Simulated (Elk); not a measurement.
# Collinear magnetic orders of MnAs with Elk

Does MnAs prefer parallel or opposed moments, or none?

Main program and level: Elk 11.2.3 (patched build); PBE; all-electron APW+lo, Dirac cores, scalar-relativistic bands.

**What experiment says.**

For MnAs, hexagonal NiAs-type (stoichiometric single crystal from earlier work, 0 K), “Tunable Second-Order Structural Transition in As-Deficient MnAs” (2024, arxiv:2408.07781) quotes earlier work: moment (saturation moment per Mn at 0 K, earlier single crystal) 3.4 ± 0.03 μB [literature value quoted from ref. [15]; 0 K value is necessarily extrapolated].

The database entry behind the starting cell differs from later determinations by our own check (0.1 to 0.3 % short, probably kX units), so it need not match the best structure at ambient conditions.

## 1. Starting point

It takes space group P6_3/mmc (No. 194, hexagonal). The conventional cell has a = 3.710 Å, b = 3.710 Å, c = 5.691 Å, α = 90.00°, β = 90.00°, γ = 120.00°. Mn has 6 As at 2.57 Å and 2 Mn at 2.85 Å nearest. Nearest to As lie 6 Mn at 2.57 Å. Farther neighbours are not listed.

## 2. Run 1 (ferro ++)

Parallel moments need no larger cell; this start tests for a ferromagnetic state only.

Moments are seeded by fields in the spheres (the last three columns under atoms), set against the wanted direction and reduced each loop.

File elk.in:

```
tasks
  0

xctype
  20

rgkmax
  7.0

nempty
  12

swidth
  0.001837

reducebf
  0.5

epsengy
  1e-05

maxscl
  100

lmaxi
  3

spinpol
  .true.

sppath
  './'

avec
  7.01088392236 0.00000000000 0.00000000000
  -3.50544196118 6.07160357967 0.00000000000
  0.00000000000 0.00000000000 10.75443137525

atoms
  2
  'Mn.in'
  2
  0.0000000000 0.0000000000 0.0000000000   0.000000 0.000000 -0.175000
  0.0000000000 0.0000000000 0.5000000000   0.000000 0.000000 -0.175000
  'As.in'
  2
  0.3333333333 0.6666666667 0.2500000000   0.000000 0.000000 0.000000
  0.6666666667 0.3333333333 0.7500000000   0.000000 0.000000 0.000000

ngridk
  10 10 6
```

Run with:

```sh
$ OMP_NUM_THREADS=4 elk
```

Numbers of over 12 decimals in the logs are rounded to 6 here.

The log of the run:

```text
Warning(gndstate): core states of species 2 leak from the muffin-tin :   0.1427835973E-03

--- INFO.OUT ---
┌─────────────────────────┐
│ Elk code version 11.2.3 │
└─────────────────────────┘

All units are atomic (Hartree, Bohr, etc.)

┌─────────────────────────────────────────────────┐
│ Ground-state run starting from atomic densities │
└─────────────────────────────────────────────────┘

Lattice vectors :
   7.010883922       0.000000000       0.000000000
  -3.505441961       6.071603580       0.000000000
   0.000000000       0.000000000       10.75443138

Reciprocal lattice vectors :
  0.8962044411      0.5174238753      -0.000000000
   0.000000000       1.034847751       0.000000000
   0.000000000      -0.000000000      0.5842415176

Unit cell volume      :    457.7871919
Brillouin zone volume :   0.5418461195

Muffin-tin inner radius fraction :   0.1000000000E-01

Nuclei treated as point charges

Species : 1 (Mn)
 parameters loaded from : Mn.in
 name : manganese
 nuclear charge    :   -25.00000000
 electronic charge :    25.00000000
 atomic mass :    100145.9370
 muffin-tin radius :    2.400000000
 number of radial points in muffin-tin :    993
 inner part over the whole radius :   0.9953723401E-02
 number on inner part of muffin-tin    :    700
 approximate nuclear radius :   0.7074591925E-04
 number of mesh points to nuclear radius :    330
 atomic positions (lattice), magnetic fields (Cartesian) :
  1 :   0.00000000  0.00000000  0.00000000    0.00000000  0.00000000 -0.17500000
  2 :   0.00000000  0.00000000  0.50000000    0.00000000  0.00000000 -0.17500000

Species : 2 (As)
 parameters loaded from : As.in
 name : arsenic
 nuclear charge    :   -33.00000000
 electronic charge :    33.00000000
 atomic mass :    136573.7220
 muffin-tin radius :    2.400000000
 number of radial points in muffin-tin :    993
 inner part over the whole radius :   0.9862024899E-02
 number on inner part of muffin-tin    :    702
 approximate nuclear radius :   0.7712558785E-04
 number of mesh points to nuclear radius :    341
 atomic positions (lattice), magnetic fields (Cartesian) :
  1 :   0.33333333 -0.33333333  0.25000000    0.00000000  0.00000000  0.00000000
  2 :  -0.33333333  0.33333333 -0.25000000    0.00000000  0.00000000  0.00000000

Total number of atoms per unit cell :    4
Total muffin-tin volume :    231.6233432
 ratio of muffin-tin to unit cell volume :   0.5059629175

Spin treatment :
 spin-polarised
 global magnetic field (Cartesian) :    0.000000000       0.000000000       0.000000000
 collinear magnetisation in z-direction

Number of Bravais lattice symmetries :   24
Number of crystal symmetries         :   24
Crystal has inversion symmetry
Real symmetric eigensolver will be used

k-point grid :     10    10     6
k-point offset :    0.000000000       0.000000000       0.000000000
k-point set is reduced with full crystal symmetry group
Total number of k-points :       56

Muffin-tin radius times maximum |G+k| :    7.000000000
 using average radius
Maximum |G+k| for APW functions       :    2.916666667
Maximum (1/2)|G+k|²                   :    4.253472222
Maximum |G| for potential and density :    12.00000000
Constant for pseudocharge density :    7
 order of it for each species :   14  14
 order of it for pair densities of each species (exact exchange by exxq0 0: 14) :   10  10
Radial integration step length :    1

G-vector grid sizes :     27    27    42
Number of G-vectors :    13379

Maximum angular momentum used for
 APW functions            :    8
 outer part of muffin-tin :    6
 inner part of muffin-tin :    3

Total nuclear charge    :   -116.0000000
Total core charge       :    56.00000000
Total valence charge    :    60.00000000
Total excess charge     :    0.000000000
Total electronic charge :    116.0000000

Effective Wigner radius, rₛ :   0.9803301203

Number of empty states         :     48
Total number of valence states :    158
Total number of core states    :     56

Third-order local-orbitals added for an l without core states : T
Total number of local-orbitals :     86

Exchange-correlation functional :     20     0     0
 Perdew-Burke-Ernzerhof, Phys. Rev. Lett. 77, 3865 (1996)
 gradient requirement :    1
 generalised gradient approximation (GGA)

Smearing type :    3
 Fermi-Dirac
Smearing width :   0.1837000000E-02
Effective electronic temperature (K) :    580.0787206

Mixing type :    3
 Broyden mixing, J. Phys. A: Math. Gen. 17, L317 (1984)

Kohn-Sham potential initialised from atomic data

┌──────────────────────────────┐
│ Self-consistent loop started │
└──────────────────────────────┘

┌─────────────────┐
│ Loop number : 1 │
└─────────────────┘

Energies :
 Fermi                       :     0.134028
 sum of occupied eigenvalues :     -3967.6978184617
 electron kinetic            :      6970.9160827637
 core electron kinetic       :      6368.7871197212
 Coulomb                     :     -13538.460269955
 Coulomb potential           :     -10569.318356172
 nuclear-nuclear             :     -989.52072950499
 electron-nuclear            :     -14556.030342395
 Hartree                     :      2007.0908019453
 Madelung                    :     -8253.8010918685
 xc potential                :     -369.04005990300
 xc effective B-field        :    -0.283163
 external B-field            :      0.000000
 exchange                    :     -267.12075559125
 correlation                 :     -5.528653
 electron entropic           :    -0.85758625590209E-03
 total energy                :     -6840.1944538442
 (external B-field energy excluded from total)

Density of states at Fermi energy :    76.67711529
 (states/Hartree/unit cell)

Estimated indirect band gap :   0.6615209425E-03
 from k-point 28 to k-point 43
Estimated direct band gap   :   0.3068430140E-02
 at k-point 44

Charges :
 core                        :    56.00000000
 valence                     :    60.00000000
 interstitial                :    5.200771821
 muffin-tins (core leakage)
  species : 1 (Mn)
   atom 1                    :    24.12178649     ( -0.2246773452E-06)
   atom 2                    :    24.12178649     ( -0.2246773452E-06)
  species : 2 (As)
   atom 1                    :    31.27782760     (  0.1463372492E-03)
   atom 2                    :    31.27782760     (  0.1463372492E-03)
 total in muffin-tins        :    110.7992282
 total calculated charge     :    115.9982904
 total charge                :    116.0000000
 error                       :   0.1709614933E-02

Moments :
 interstitial                :   0.3525201458E-01
 muffin-tins
  species : 1 (Mn)
   atom 1                    :    2.732151121
   atom 2                    :    2.732151121
  species : 2 (As)
   atom 1                    :  -0.1027994798
   atom 2                    :  -0.1027994798
 total in muffin-tins        :    5.258703282
 total moment                :    5.293955297

┌─────────────────┐
│ Loop number : 2 │
└─────────────────┘

Energies :
 Fermi                       :     0.136069
 sum of occupied eigenvalues :     -3967.5600305945
 electron kinetic            :      6970.6360154156
 core electron kinetic       :      6368.8874174004
 Coulomb                     :     -13538.298172258
 Coulomb potential           :     -10569.477486479
 nuclear-nuclear             :     -989.52072950499
 electron-nuclear            :     -14555.538947299
 Hartree                     :      2006.7615045462
 Madelung                    :     -8253.5594290183
 xc potential                :     -368.46845477143
 xc effective B-field        :    -0.284351
 external B-field            :      0.000000
 exchange                    :     -267.09784307235
 correlation                 :     -5.528387
 electron entropic           :    -0.85371245477729E-03
 total energy                :     -6840.2892406420
 (external B-field energy excluded from total)

Density of states at Fermi energy :    76.14119188
 (states/Hartree/unit cell)

Estimated indirect band gap :   0.1080698779E-02
 from k-point 28 to k-point 43
Estimated direct band gap   :   0.3095177006E-02
 at k-point 44

Charges :
 core                        :    56.00000000
 valence                     :    60.00000000
 interstitial                :    5.211816092
 muffin-tins (core leakage)
  species : 1 (Mn)
   atom 1                    :    24.10430466     ( -0.2246776347E-06)
   atom 2                    :    24.10430466     ( -0.2246776347E-06)
  species : 2 (As)
   atom 1                    :    31.28978729     (  0.1462160230E-03)
   atom 2                    :    31.28978729     (  0.1462160230E-03)
 total in muffin-tins        :    110.7881839
 total calculated charge     :    115.9982916
 total charge                :    116.0000000
 error                       :   0.1708394037E-02

Moments :
 interstitial                :   0.3815856114E-01
 muffin-tins
  species : 1 (Mn)
   atom 1                    :    2.737750181
   atom 2                    :    2.737750181
  species : 2 (As)
   atom 1                    :  -0.1030345669
   atom 2                    :  -0.1030345669
 total in muffin-tins        :    5.269431228
 total moment                :    5.307589789

RMS change in Kohn-Sham potential (target) :    4.935064544     (  0.1000000000E-05)
Absolute change in total energy (target)   :   0.9478679773E-01 (  0.1000000000E-04)

[... loops 3 to 18 left out ...]

┌──────────────────┐
│ Loop number : 19 │
└──────────────────┘

Energies :
 Fermi                       :     0.271796
 sum of occupied eigenvalues :     -3954.5324032270
 electron kinetic            :      6970.0377288810
 core electron kinetic       :      6368.4739786130
 Coulomb                     :     -13537.104758630
 Coulomb potential           :     -10570.443394487
 nuclear-nuclear             :     -989.52072950499
 electron-nuclear            :     -14551.986142324
 Hartree                     :      2004.4021131991
 Madelung                    :     -8251.8830613865
 xc potential                :     -353.73612124293
 xc effective B-field        :    -0.390616
 external B-field            :      0.000000
 exchange                    :     -266.94080396186
 correlation                 :     -5.517176
 electron entropic           :    -0.87439465991351E-03
 total energy                :     -6839.5258839154
 (external B-field energy excluded from total)

Density of states at Fermi energy :    80.62015480
 (states/Hartree/unit cell)

Estimated indirect band gap :   0.5835714288E-03
 from k-point 28 to k-point 1
Estimated direct band gap   :   0.4431499767E-02
 at k-point 50

Charges :
 core                        :    56.00000000
 valence                     :    60.00000000
 interstitial                :    5.280703869
 muffin-tins (core leakage)
  species : 1 (Mn)
   atom 1                    :    23.80569133     ( -0.2246774535E-06)
   atom 2                    :    23.80569133     ( -0.2246774535E-06)
  species : 2 (As)
   atom 1                    :    31.55395674     (  0.1427836027E-03)
   atom 2                    :    31.55395674     (  0.1427836027E-03)
 total in muffin-tins        :    110.7192961
 total calculated charge     :    115.9982001
 total charge                :    116.0000000
 error                       :   0.1799945329E-02

Moments :
 interstitial                :   0.1281443203
 muffin-tins
  species : 1 (Mn)
   atom 1                    :    3.207298660
   atom 2                    :    3.207298660
  species : 2 (As)
   atom 1                    :  -0.1457991933
   atom 2                    :  -0.1457991933
 total in muffin-tins        :    6.122998934
 total moment                :    6.251143254

RMS change in Kohn-Sham potential (target) :   0.1125840761E-06 (  0.1000000000E-05)
Absolute change in total energy (target)   :   0.5428235454E-05 (  0.1000000000E-04)

Convergence targets achieved

┌──────────────────┐
│ Loop number : 20 │
└──────────────────┘

Energies :
 Fermi                       :     0.271796
 sum of occupied eigenvalues :     -3954.5324046306
 electron kinetic            :      6970.0377321280
 core electron kinetic       :      6368.4739822703
 Coulomb                     :     -13537.104758152
 Coulomb potential           :     -10570.443397244
 nuclear-nuclear             :     -989.52072950499
 electron-nuclear            :     -14551.986138689
 Hartree                     :      2004.4021100415
 Madelung                    :     -8251.8830595305
 xc potential                :     -353.73612478318
 xc effective B-field        :    -0.390615
 external B-field            :      0.000000
 exchange                    :     -266.94080343045
 correlation                 :     -5.517176
 electron entropic           :    -0.87439345573634E-03
 total energy                :     -6839.5258796970
 (external B-field energy excluded from total)

Density of states at Fermi energy :    80.61993346
 (states/Hartree/unit cell)

Estimated indirect band gap :   0.5836681237E-03
 from k-point 28 to k-point 1
Estimated direct band gap   :   0.4431337211E-02
 at k-point 50

Charges :
 core                        :    56.00000000
 valence                     :    60.00000000
 interstitial                :    5.280703977
 muffin-tins (core leakage)
  species : 1 (Mn)
   atom 1                    :    23.80569147     ( -0.2246773576E-06)
   atom 2                    :    23.80569147     ( -0.2246773576E-06)
  species : 2 (As)
   atom 1                    :    31.55395654     (  0.1427835973E-03)
   atom 2                    :    31.55395654     (  0.1427835973E-03)
 total in muffin-tins        :    110.7192960
 total calculated charge     :    115.9982001
 total charge                :    116.0000000
 error                       :   0.1799944223E-02

Moments :
 interstitial                :   0.1281445297
 muffin-tins
  species : 1 (Mn)
   atom 1                    :    3.207295896
   atom 2                    :    3.207295896
  species : 2 (As)
   atom 1                    :  -0.1457997630
   atom 2                    :  -0.1457997630
 total in muffin-tins        :    6.122992265
 total moment                :    6.251136795

┌──────────────────────────────┐
│ Self-consistent loop stopped │
└──────────────────────────────┘

Warning : core states of species 2 leak from the muffin-tin :   0.1427835973E-03

Wrote STATE.OUT
```

Elapsed: 4.1 min, on 4 threads of Arm Neoverse V2, shared host; peak memory 0.53 GiB; 16 min of CPU time.

Spin moment in the muffin-tin sphere by atom:

| atom | spin moment in the muffin-tin sphere (μB) |
| --- | --- |
| Mn1 | 3.21 |
| Mn2 | 3.21 |
| As3 | -0.15 |
| As4 | -0.15 |

This step gave:

```yaml
density_of_states_at_the_fermi_level: 2.963 states/eV/cell
moment_between_the_spheres: 0.1281 μB
magnetization: 6.251 μB
final_state: ferromagnetic
```

After 20 cycles the largest moment stands at 3.21 μB.

(Part 1 of 2 ends here.)

[Logs and program files are shortened in this print: banners, set-up blocks, solver, clock and traceback lines can be left out without a mark of their own.]

[Logs are printed without paths, hosts, clocks, repeated set-up lines and the standing remarks that a program may print on its own settings, such as how far it seeks lower states.]

[Hosts, paths, dates, database ids (printed as entryN), source tags and the programs' standing remarks are cut or masked in the printed files.]

[Where a cell is said to come from a database of computed structures, the database is the Materials Project.]
